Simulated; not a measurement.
Entries from a set of simulations; values are calculated unless marked as measured.

### Amorphous carbon (141 atoms): cheaper and dearer calculations compared

The cell holds 141 atoms: 141 C. Its edges and angles: a = 9.729 Å, b = 9.729 Å, c = 9.729 Å, α = 90.0°, β = 90.0°, γ = 90.0°. 141 atoms (141 C) placed at random at 3.05 g/cm^3, melted at 5500 K for 10 ps at fixed volume with the Tersoff potential (Tersoff, Phys. Rev. B 39, 5566 (1989)). Quenched from 5500 K to 100 K at 100 K/ps and fixed volume, held 5 ps, then minimised at fixed cell.

| Item | Value |
| --- | --- |
| method | Kohn-Sham DFT, PBE, PAW (set soft_2), plane waves (and 2 further levels or steps) |
| program | unnamed code |
| settings of one run | cutoff 420 eV, 2×2×2 k-mesh, Fermi-Dirac occupations, smearing width 0.05 eV |
| cost | 5 runs, 16 min in all on 4 threads of Arm Neoverse V2, shared host (the runs of this entry) |
| notes | The program’s warnings: slots ram shed. At 141 atoms the run with support functions medium takes roughly 1.2 times the time of plane waves (whose run also made extra analyses, so the like-for-like ratio is larger), in 14 SCF cycles against 10. 50 levels are partly filled, by over 2 % (on the run’s k-points): no clear gap opens at this level. Levels of broken or missing bonds inside a gap of the host would look the same. |
| free energy per atom | -249.8849 eV/atom |
| pressure | 4.552 GPa |
| r.m.s. force component | 1.292 eV/Å |
| wall time of the 5 DFT runs | 16 min |

Tightening the reference moves its forces by 0.076 % with a cutoff of 600 eV, within the tolerance. No finished run tests a denser k-mesh on its own, so convergence there is open, and in a cell without a clear gap sampling can be the largest error. Of the other numerical variants, support functions medium (0.083 %) stays within 1 % of the reference; Γ point alone (11 %) lies over 1 %. The change to functional BLYP moves the forces by 96 meV/Å r.m.s. (7.4 %).

[Hosts, paths, dates, database ids (printed as entryN), source tags and the programs' standing remarks are cut or masked in the printed files.]
